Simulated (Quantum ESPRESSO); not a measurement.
# CaF2 (Fluorite): what a setting does to the phonons, part 3 of 4

Wanted: convergence of the phonon frequencies of CaF2 (Fluorite).

Quantum ESPRESSO 7.5; DFT LDA, scalar-relativistic, plane waves, PseudoDojo norm-conserving pseudopotentials.

So far. Step 6 (Modes with the sum rule): The rule moves no optical mode by more than 0.1 cm⁻¹. Step 7 (Modes along a direction of q (1 0 0)): The field moves one mode, from 279 to 488 cm⁻¹; the others stay. The relaxed cell has a = 5.320 Å (conventional setting).

**9. Zone-centre response, k mesh 4×4×4**

It starts from a fresh copy of the ground state of step 8.

Input file ph.in:

```
phonons
 &inputph
    prefix='x',
    outdir='./tmp',
    fildyn='s.dyn',
    tr2_ph=1.0d-18,
    epsil=.true.,
 /
0.000000000000 0.000000000000 0.000000000000
```

Launch:

```console
$ OMP_NUM_THREADS=1 mpirun -n 4 ph.x -nk 4 -in ph.in > ph.out
```

The program printed:

```text
[banners, grids, parts of the stress and lines that vanish by symmetry left out]
[banner, memory and clock lines left out]
Program PHONON v.7.5

[...]
Exchange-correlation= PW
                           (   1   4   0   0   0   0   0)
[...]
kinetic-energy cut-off    =      92.0000  Ry
     charge density cut-off    =     368.0000  Ry
     convergence threshold     =      1.0E-18
[...]
Exchange-correlation= PW
                           (   1   4   0   0   0   0   0)
[...]
q = (   0.0000000   0.0000000   0.0000000 )
     49 Sym.Ops. (with q -> -q+G )
     G cutoff =  942.2784  (  30395 G-vectors)     FFT grid: ( 45, 45, 45)
     number of k points=     8
[...]
Mode symmetry, O_h (m-3m)  point group:
[...]
Dielectric constant
[...]
End of electric fields calculation
          Dielectric constant in cartesian axis
          (       2.363463193       0.000000000      -0.000000000 )
[...]
Effective charges Sum: Mean:        0.00165
[...]
Effective charges (d Force / dE) in cartesian axis with asr applied:
           atom    1  Ca    Mean Z*:        2.38156
[...]
atom    2  F     Mean Z*:       -1.19078
[...]
atom    3  F     Mean Z*:       -1.19078
[...]
q = (    0.000000000   0.000000000   0.000000000 )
[...]
freq (    1) =      -0.078076 [THz] =      -2.604338 [cm-1]
     freq (    2) =      -0.078076 [THz] =      -2.604338 [cm-1]
     freq (    3) =      -0.078076 [THz] =      -2.604338 [cm-1]
     freq (    4) =       8.358506 [THz] =     278.809735 [cm-1]
     freq (    5) =       8.358506 [THz] =     278.809735 [cm-1]
     freq (    6) =       8.358506 [THz] =     278.809735 [cm-1]
     freq (    7) =      10.180148 [THz] =     339.573191 [cm-1]
     freq (    8) =      10.180148 [THz] =     339.573191 [cm-1]
     freq (    9) =      10.180148 [THz] =     339.573191 [cm-1]
[...]
Mode symmetry, O_h (m-3m)  point group:
     freq (   1-   3) =         -2.6  [cm-1]   --> T_1u G_15  G_4- I
     freq (   4-   6) =        278.8  [cm-1]   --> T_1u G_15  G_4- I
     freq (   7-   9) =        339.6  [cm-1]   --> T_2g G_25' G_5+ R
```

Wall time 79 s (4 MPI ranks of Arm Neoverse V1, shared host).

**10. Ground state, k mesh 6×6×6**

Input file scf.in:

```
 &control
    calculation='scf',
    prefix='x',
    outdir='./tmp',
    pseudo_dir='./pseudo',
    tprnfor=.true.,
    tstress=.true.,
 /
 &system
    ibrav=2,
    celldm(1)=10.054155,
    nat=3,
    ntyp=2,
    ecutwfc=92.0,
    occupations='fixed',
    nbnd=14,
 /
 &electrons
    conv_thr=1.0d-12,
    mixing_beta=0.7,
    electron_maxstep=100,
 /
ATOMIC_SPECIES
 Ca     40.0780  Ca.upf
 F      18.9984  F.upf
ATOMIC_POSITIONS crystal
 Ca     0.000000000   0.000000000   0.000000000
 F      0.750000000   0.750000000   0.750000000
 F      0.250000000   0.250000000   0.250000000
K_POINTS automatic
 6 6 6 0 0 0
```

Launch:

```console
$ OMP_NUM_THREADS=1 mpirun -n 4 pw.x -nk 4 -in scf.in > scf.out
```

The program printed:

```text
[banners, grids, parts of the stress and lines that vanish by symmetry left out]
[banner, memory and clock lines left out]
Program PWSCF v.7.5

[...]
kinetic-energy cutoff     =      92.0000  Ry
     charge density cutoff     =     368.0000  Ry
     scf convergence threshold =      1.0E-12
[...]
Exchange-correlation= SLA  PW   NOGX NOGC
                           (   1   4   0   0   0   0   0)
[...]
48 Sym. Ops., with inversion, found
[...]
number of k points=    16
[...]
End of self-consistent calculation
[...]
highest occupied, lowest unoccupied level (ev):     3.7680   11.1949
!    total energy              =    -176.20588959 Ry
[...]
convergence has been achieved in  13 iterations
[...]
atom    1 type  1   force =     0.00000000    0.00000000   -0.00000000
     atom    2 type  2   force =     0.00000000    0.00000000   -0.00000000
     atom    3 type  2   force =     0.00000000    0.00000000    0.00000000
     Total force =     0.000000     Total SCF correction =     0.000000
[...]
total   stress  (Ry/bohr**3)                   (kbar)     P=       -0.09
[...]
XML data file, charge density, pseudopotentials, collected wavefunctions
```

Elapsed: 7.6 s, on 4 MPI ranks.

**11. Linear response at Γ, k mesh 6×6×6**

It starts from a fresh copy of the ground state of step 10.

ph.in is that of step 9.

Launch:

```console
$ OMP_NUM_THREADS=1 mpirun -n 4 ph.x -nk 4 -in ph.in > ph.out
```

The program printed:

```text
[banners, grids, parts of the stress and lines that vanish by symmetry left out]
[banner, memory and clock lines left out]
Program PHONON v.7.5

[...]
Exchange-correlation= PW
                           (   1   4   0   0   0   0   0)
[...]
kinetic-energy cut-off    =      92.0000  Ry
     charge density cut-off    =     368.0000  Ry
     convergence threshold     =      1.0E-18
[...]
Exchange-correlation= PW
                           (   1   4   0   0   0   0   0)
[...]
q = (   0.0000000   0.0000000   0.0000000 )
     49 Sym.Ops. (with q -> -q+G )
     G cutoff =  942.2784  (  30395 G-vectors)     FFT grid: ( 45, 45, 45)
     number of k points=    16
[...]
Mode symmetry, O_h (m-3m)  point group:
[...]
Dielectric constant
[...]
End of electric fields calculation
          Dielectric constant in cartesian axis
          (       2.364212945       0.000000000       0.000000000 )
[...]
Effective charges Sum: Mean:        0.00067
[...]
Effective charges (d Force / dE) in cartesian axis with asr applied:
           atom    1  Ca    Mean Z*:        2.38194
[...]
atom    2  F     Mean Z*:       -1.19097
[...]
atom    3  F     Mean Z*:       -1.19097
[...]
q = (    0.000000000   0.000000000   0.000000000 )
[...]
freq (    1) =      -0.078767 [THz] =      -2.627370 [cm-1]
     freq (    2) =      -0.078767 [THz] =      -2.627370 [cm-1]
     freq (    3) =      -0.078767 [THz] =      -2.627370 [cm-1]
     freq (    4) =       8.358750 [THz] =     278.817876 [cm-1]
     freq (    5) =       8.358750 [THz] =     278.817876 [cm-1]
     freq (    6) =       8.358750 [THz] =     278.817876 [cm-1]
     freq (    7) =      10.180151 [THz] =     339.573274 [cm-1]
     freq (    8) =      10.180151 [THz] =     339.573274 [cm-1]
     freq (    9) =      10.180151 [THz] =     339.573274 [cm-1]
[...]
Mode symmetry, O_h (m-3m)  point group:
     freq (   1-   3) =         -2.6  [cm-1]   --> T_1u G_15  G_4- I
     freq (   4-   6) =        278.8  [cm-1]   --> T_1u G_15  G_4- I
     freq (   7-   9) =        339.6  [cm-1]   --> T_2g G_25' G_5+ R
```

Elapsed: 2.4 min, on 4 MPI ranks.

**12. Linear response at Γ, k mesh 8×8×8**

It starts from a fresh copy of the ground state of step 4.

ph.in is that of step 11.

The program printed:

```text
[banners, grids, parts of the stress and lines that vanish by symmetry left out]
[banner, memory and clock lines left out]
Program PHONON v.7.5

[...]
Exchange-correlation= PW
                           (   1   4   0   0   0   0   0)
[...]
kinetic-energy cut-off    =      92.0000  Ry
     charge density cut-off    =     368.0000  Ry
     convergence threshold     =      1.0E-18
[...]
Exchange-correlation= PW
                           (   1   4   0   0   0   0   0)
[...]
q = (   0.0000000   0.0000000   0.0000000 )
     49 Sym.Ops. (with q -> -q+G )
     G cutoff =  942.2784  (  30395 G-vectors)     FFT grid: ( 45, 45, 45)
     number of k points=    29
[...]
Mode symmetry, O_h (m-3m)  point group:
[...]
Dielectric constant
[...]
End of electric fields calculation
          Dielectric constant in cartesian axis
          (       2.364580814       0.000000000      -0.000000000 )
[...]
Effective charges Sum: Mean:        0.00025
[...]
Effective charges (d Force / dE) in cartesian axis with asr applied:
           atom    1  Ca    Mean Z*:        2.38207
[...]
atom    2  F     Mean Z*:       -1.19104
[...]
atom    3  F     Mean Z*:       -1.19104
[...]
q = (    0.000000000   0.000000000   0.000000000 )
[...]
freq (    1) =      -0.079744 [THz] =      -2.659982 [cm-1]
     freq (    2) =      -0.079744 [THz] =      -2.659982 [cm-1]
     freq (    3) =      -0.079744 [THz] =      -2.659982 [cm-1]
     freq (    4) =       8.358729 [THz] =     278.817186 [cm-1]
     freq (    5) =       8.358729 [THz] =     278.817186 [cm-1]
     freq (    6) =       8.358729 [THz] =     278.817186 [cm-1]
     freq (    7) =      10.180076 [THz] =     339.570799 [cm-1]
     freq (    8) =      10.180076 [THz] =     339.570799 [cm-1]
     freq (    9) =      10.180076 [THz] =     339.570799 [cm-1]
[...]
Mode symmetry, O_h (m-3m)  point group:
     freq (   1-   3) =         -2.7  [cm-1]   --> T_1u G_15  G_4- I
     freq (   4-   6) =        278.8  [cm-1]   --> T_1u G_15  G_4- I
     freq (   7-   9) =        339.6  [cm-1]   --> T_2g G_25' G_5+ R
```

Elapsed: 4.5 min, on 4 MPI ranks.

The highest optical mode without the LO-TO term lies at 339.6 cm⁻¹, +0.0 from the run before, and the lowest at 278.8 cm⁻¹.

**13. Ground state, k mesh 10×10×10**

scf.in, as its differences from that of step 10:

```diff
@@ -30,2 +30,2 @@
 K_POINTS automatic
- 6 6 6 0 0 0
+ 10 10 10 0 0 0
```

Launch:

```console
$ OMP_NUM_THREADS=1 mpirun -n 4 pw.x -nk 4 -in scf.in > scf.out
```

The program printed:

```text
[banners, grids, parts of the stress and lines that vanish by symmetry left out]
[banner, memory and clock lines left out]
Program PWSCF v.7.5

[...]
kinetic-energy cutoff     =      92.0000  Ry
     charge density cutoff     =     368.0000  Ry
     scf convergence threshold =      1.0E-12
[...]
Exchange-correlation= SLA  PW   NOGX NOGC
                           (   1   4   0   0   0   0   0)
[...]
48 Sym. Ops., with inversion, found
[...]
number of k points=    47
[...]
c_bands:  1 eigenvalues not converged
[...]
End of self-consistent calculation
[...]
highest occupied, lowest unoccupied level (ev):     3.7680   11.1949
!    total energy              =    -176.20588969 Ry
[...]
convergence has been achieved in  14 iterations
[...]
atom    1 type  1   force =    -0.00000000   -0.00000000   -0.00000000
     atom    2 type  2   force =     0.00000000    0.00000000    0.00000000
     atom    3 type  2   force =     0.00000000    0.00000000    0.00000000
     Total force =     0.000000     Total SCF correction =     0.000000
[...]
total   stress  (Ry/bohr**3)                   (kbar)     P=       -0.08
[...]
XML data file, charge density, pseudopotentials, collected wavefunctions
```

Elapsed: 22 s, on 4 MPI ranks; 87 s of CPU time.

**14. Linear response at Γ, k mesh 10×10×10**

It starts from a fresh copy of the ground state of step 13.

ph.in is that of step 12.

Launch:

```console
$ OMP_NUM_THREADS=1 mpirun -n 4 ph.x -nk 4 -in ph.in > ph.out
```

The program printed:

```text
[banners, grids, parts of the stress and lines that vanish by symmetry left out]
[banner, memory and clock lines left out]
Program PHONON v.7.5

[...]
Exchange-correlation= PW
                           (   1   4   0   0   0   0   0)
[...]
kinetic-energy cut-off    =      92.0000  Ry
     charge density cut-off    =     368.0000  Ry
     convergence threshold     =      1.0E-18
[...]
Exchange-correlation= PW
                           (   1   4   0   0   0   0   0)
[...]
q = (   0.0000000   0.0000000   0.0000000 )
     49 Sym.Ops. (with q -> -q+G )
     G cutoff =  942.2784  (  30395 G-vectors)     FFT grid: ( 45, 45, 45)
     number of k points=    47
[...]
Mode symmetry, O_h (m-3m)  point group:
[...]
Dielectric constant
[...]
End of electric fields calculation
          Dielectric constant in cartesian axis
          (       2.364714917      -0.000000000      -0.000000000 )
[...]
Effective charges Sum: Mean:        0.00010
[...]
Effective charges (d Force / dE) in cartesian axis with asr applied:
           atom    1  Ca    Mean Z*:        2.38211
[...]
atom    2  F     Mean Z*:       -1.19106
[...]
atom    3  F     Mean Z*:       -1.19106
[...]
q = (    0.000000000   0.000000000   0.000000000 )
[...]
freq (    1) =      -0.032376 [THz] =      -1.079939 [cm-1]
     freq (    2) =      -0.032376 [THz] =      -1.079939 [cm-1]
     freq (    3) =      -0.032376 [THz] =      -1.079939 [cm-1]
     freq (    4) =       8.359084 [THz] =     278.829041 [cm-1]
     freq (    5) =       8.359084 [THz] =     278.829041 [cm-1]
     freq (    6) =       8.359084 [THz] =     278.829041 [cm-1]
     freq (    7) =      10.180799 [THz] =     339.594903 [cm-1]
     freq (    8) =      10.180799 [THz] =     339.594903 [cm-1]
     freq (    9) =      10.180799 [THz] =     339.594903 [cm-1]
[...]
Mode symmetry, O_h (m-3m)  point group:
     freq (   1-   3) =         -1.1  [cm-1]   --> T_1u G_15  G_4- I
     freq (   4-   6) =        278.8  [cm-1]   --> T_1u G_15  G_4- I
     freq (   7-   9) =        339.6  [cm-1]   --> T_2g G_25' G_5+ R
```

Elapsed: 6.9 min, on 4 MPI ranks; 27 min of CPU time.

The highest optical mode without the LO-TO term lies at 339.6 cm⁻¹, +0.0 from the run before, and the lowest at 278.8 cm⁻¹.

**15. Ground state, k mesh 12×12×12**

scf.in, as its differences from that of step 13:

```diff
@@ -30,2 +30,2 @@
 K_POINTS automatic
- 10 10 10 0 0 0
+ 12 12 12 0 0 0
```

Launch:

```console
$ OMP_NUM_THREADS=1 mpirun -n 4 pw.x -nk 4 -in scf.in > scf.out
```

The program printed:

```text
[banners, grids, parts of the stress and lines that vanish by symmetry left out]
[banner, memory and clock lines left out]
Program PWSCF v.7.5

[...]
kinetic-energy cutoff     =      92.0000  Ry
     charge density cutoff     =     368.0000  Ry
     scf convergence threshold =      1.0E-12
[...]
Exchange-correlation= SLA  PW   NOGX NOGC
                           (   1   4   0   0   0   0   0)
[...]
48 Sym. Ops., with inversion, found
[...]
number of k points=    72
[...]
c_bands:  1 eigenvalues not converged
[...]
End of self-consistent calculation
[...]
highest occupied, lowest unoccupied level (ev):     3.7680   11.1949
!    total energy              =    -176.20588965 Ry
[...]
convergence has been achieved in  12 iterations
[...]
atom    1 type  1   force =     0.00000000    0.00000000    0.00000000
     atom    2 type  2   force =     0.00000000   -0.00000000    0.00000000
     atom    3 type  2   force =    -0.00000000    0.00000000   -0.00000000
     Total force =     0.000000     Total SCF correction =     0.000000
[...]
total   stress  (Ry/bohr**3)                   (kbar)     P=       -0.09
[...]
XML data file, charge density, pseudopotentials, collected wavefunctions
```

The job ended after 29 s (4 MPI ranks).

**16. Linear response at Γ, k mesh 12×12×12**

It starts from a fresh copy of the ground state of step 15.

ph.in is that of step 14.

Launch:

```console
$ OMP_NUM_THREADS=1 mpirun -n 4 ph.x -nk 4 -in ph.in > ph.out
```

The program printed:

```text
[banners, grids, parts of the stress and lines that vanish by symmetry left out]
[banner, memory and clock lines left out]
Program PHONON v.7.5

[...]
Exchange-correlation= PW
                           (   1   4   0   0   0   0   0)
[...]
kinetic-energy cut-off    =      92.0000  Ry
     charge density cut-off    =     368.0000  Ry
     convergence threshold     =      1.0E-18
[...]
Exchange-correlation= PW
                           (   1   4   0   0   0   0   0)
[...]
q = (   0.0000000   0.0000000   0.0000000 )
     49 Sym.Ops. (with q -> -q+G )
     G cutoff =  942.2784  (  30395 G-vectors)     FFT grid: ( 45, 45, 45)
     number of k points=    72
[...]
Mode symmetry, O_h (m-3m)  point group:
[...]
Dielectric constant
[...]
End of electric fields calculation
          Dielectric constant in cartesian axis
          (       2.364776507      -0.000000000      -0.000000000 )
[...]
Effective charges Sum: Mean:        0.00003
[...]
Effective charges (d Force / dE) in cartesian axis with asr applied:
           atom    1  Ca    Mean Z*:        2.38214
[...]
atom    2  F     Mean Z*:       -1.19107
[...]
atom    3  F     Mean Z*:       -1.19107
[...]
q = (    0.000000000   0.000000000   0.000000000 )
[...]
freq (    1) =      -0.081462 [THz] =      -2.717277 [cm-1]
     freq (    2) =      -0.081462 [THz] =      -2.717277 [cm-1]
     freq (    3) =      -0.081462 [THz] =      -2.717277 [cm-1]
     freq (    4) =       8.358714 [THz] =     278.816702 [cm-1]
     freq (    5) =       8.358714 [THz] =     278.816702 [cm-1]
     freq (    6) =       8.358714 [THz] =     278.816702 [cm-1]
     freq (    7) =      10.180097 [THz] =     339.571478 [cm-1]
     freq (    8) =      10.180097 [THz] =     339.571478 [cm-1]
     freq (    9) =      10.180097 [THz] =     339.571478 [cm-1]
[...]
Mode symmetry, O_h (m-3m)  point group:
     freq (   1-   3) =         -2.7  [cm-1]   --> T_1u G_15  G_4- I
     freq (   4-   6) =        278.8  [cm-1]   --> T_1u G_15  G_4- I
     freq (   7-   9) =        339.6  [cm-1]   --> T_2g G_25' G_5+ R
```

Wall time 10 min (4 MPI ranks); 41 min of CPU time.

The highest optical mode without the LO-TO term lies at 339.6 cm⁻¹, -0.0 from the run before, and the lowest at 278.8 cm⁻¹.

**17. Ground state, k mesh 14×14×14**

scf.in, as its differences from that of step 15:

```diff
@@ -30,2 +30,2 @@
 K_POINTS automatic
- 12 12 12 0 0 0
+ 14 14 14 0 0 0
```

Launch:

```console
$ OMP_NUM_THREADS=1 mpirun -n 4 pw.x -nk 4 -in scf.in > scf.out
```

The program printed:

```text
[banners, grids, parts of the stress and lines that vanish by symmetry left out]
[banner, memory and clock lines left out]
Program PWSCF v.7.5

[...]
kinetic-energy cutoff     =      92.0000  Ry
     charge density cutoff     =     368.0000  Ry
     scf convergence threshold =      1.0E-12
[...]
Exchange-correlation= SLA  PW   NOGX NOGC
                           (   1   4   0   0   0   0   0)
[...]
48 Sym. Ops., with inversion, found
[...]
number of k points=   104
[...]
c_bands:  1 eigenvalues not converged
[...]
c_bands:  1 eigenvalues not converged
     c_bands:  1 eigenvalues not converged
     c_bands:  1 eigenvalues not converged
[...]
c_bands:  1 eigenvalues not converged
[...]
End of self-consistent calculation
[...]
highest occupied, lowest unoccupied level (ev):     3.7680   11.1949
!    total energy              =    -176.20588966 Ry
[...]
convergence has been achieved in  13 iterations
[...]
atom    1 type  1   force =     0.00000000    0.00000000   -0.00000000
     atom    2 type  2   force =     0.00000000    0.00000000   -0.00000000
     atom    3 type  2   force =     0.00000000    0.00000000    0.00000000
     Total force =     0.000000     Total SCF correction =     0.000000
[...]
total   stress  (Ry/bohr**3)                   (kbar)     P=       -0.09
[...]
XML data file, charge density, pseudopotentials, collected wavefunctions
```

The job ended after 40 s (4 MPI ranks; 2.7 min of CPU time).

**18. Linear response at Γ, k mesh 14×14×14**

It starts from a fresh copy of the ground state of step 17.

ph.in is that of step 16.

Launch:

```console
$ OMP_NUM_THREADS=1 mpirun -n 4 ph.x -nk 4 -in ph.in > ph.out
```

The program printed:

```text
[banners, grids, parts of the stress and lines that vanish by symmetry left out]
[banner, memory and clock lines left out]
Program PHONON v.7.5

[...]
Exchange-correlation= PW
                           (   1   4   0   0   0   0   0)
[...]
kinetic-energy cut-off    =      92.0000  Ry
     charge density cut-off    =     368.0000  Ry
     convergence threshold     =      1.0E-18
[...]
Exchange-correlation= PW
                           (   1   4   0   0   0   0   0)
[...]
q = (   0.0000000   0.0000000   0.0000000 )
     49 Sym.Ops. (with q -> -q+G )
     G cutoff =  942.2784  (  30395 G-vectors)     FFT grid: ( 45, 45, 45)
     number of k points=   104
[...]
Mode symmetry, O_h (m-3m)  point group:
[...]
Dielectric constant
[...]
End of electric fields calculation
          Dielectric constant in cartesian axis
          (       2.364806580      -0.000000000      -0.000000000 )
[...]
Effective charges Sum: Mean:       -0.00000
[...]
Effective charges (d Force / dE) in cartesian axis with asr applied:
           atom    1  Ca    Mean Z*:        2.38215
[...]
atom    2  F     Mean Z*:       -1.19107
[...]
atom    3  F     Mean Z*:       -1.19107
[...]
q = (    0.000000000   0.000000000   0.000000000 )
[...]
freq (    1) =      -0.081758 [THz] =      -2.727169 [cm-1]
     freq (    2) =      -0.081758 [THz] =      -2.727169 [cm-1]
     freq (    3) =      -0.081758 [THz] =      -2.727169 [cm-1]
     freq (    4) =       8.358708 [THz] =     278.816490 [cm-1]
     freq (    5) =       8.358708 [THz] =     278.816490 [cm-1]
     freq (    6) =       8.358708 [THz] =     278.816490 [cm-1]
     freq (    7) =      10.180101 [THz] =     339.571630 [cm-1]
     freq (    8) =      10.180101 [THz] =     339.571630 [cm-1]
     freq (    9) =      10.180101 [THz] =     339.571630 [cm-1]
[...]
Mode symmetry, O_h (m-3m)  point group:
     freq (   1-   3) =         -2.7  [cm-1]   --> T_1u G_15  G_4- I
     freq (   4-   6) =        278.8  [cm-1]   --> T_1u G_15  G_4- I
     freq (   7-   9) =        339.6  [cm-1]   --> T_2g G_25' G_5+ R
```

Wall time 14 min (4 MPI ranks); 58 min of CPU time.

The highest optical mode without the LO-TO term lies at 339.6 cm⁻¹, +0.0 from the run before, and the lowest at 278.8 cm⁻¹.

(Part 3 of 4 ends here.)

[Host names and launcher messages were left out of these logs when they were recorded.]

[Logs are printed without paths, hosts, clocks, repeated set-up lines and the standing remarks that a program may print on its own settings, such as how far it seeks lower states.]

[Hosts, paths, dates, database ids (printed as entryN), source tags and the programs' standing remarks are cut or masked in the printed files.]
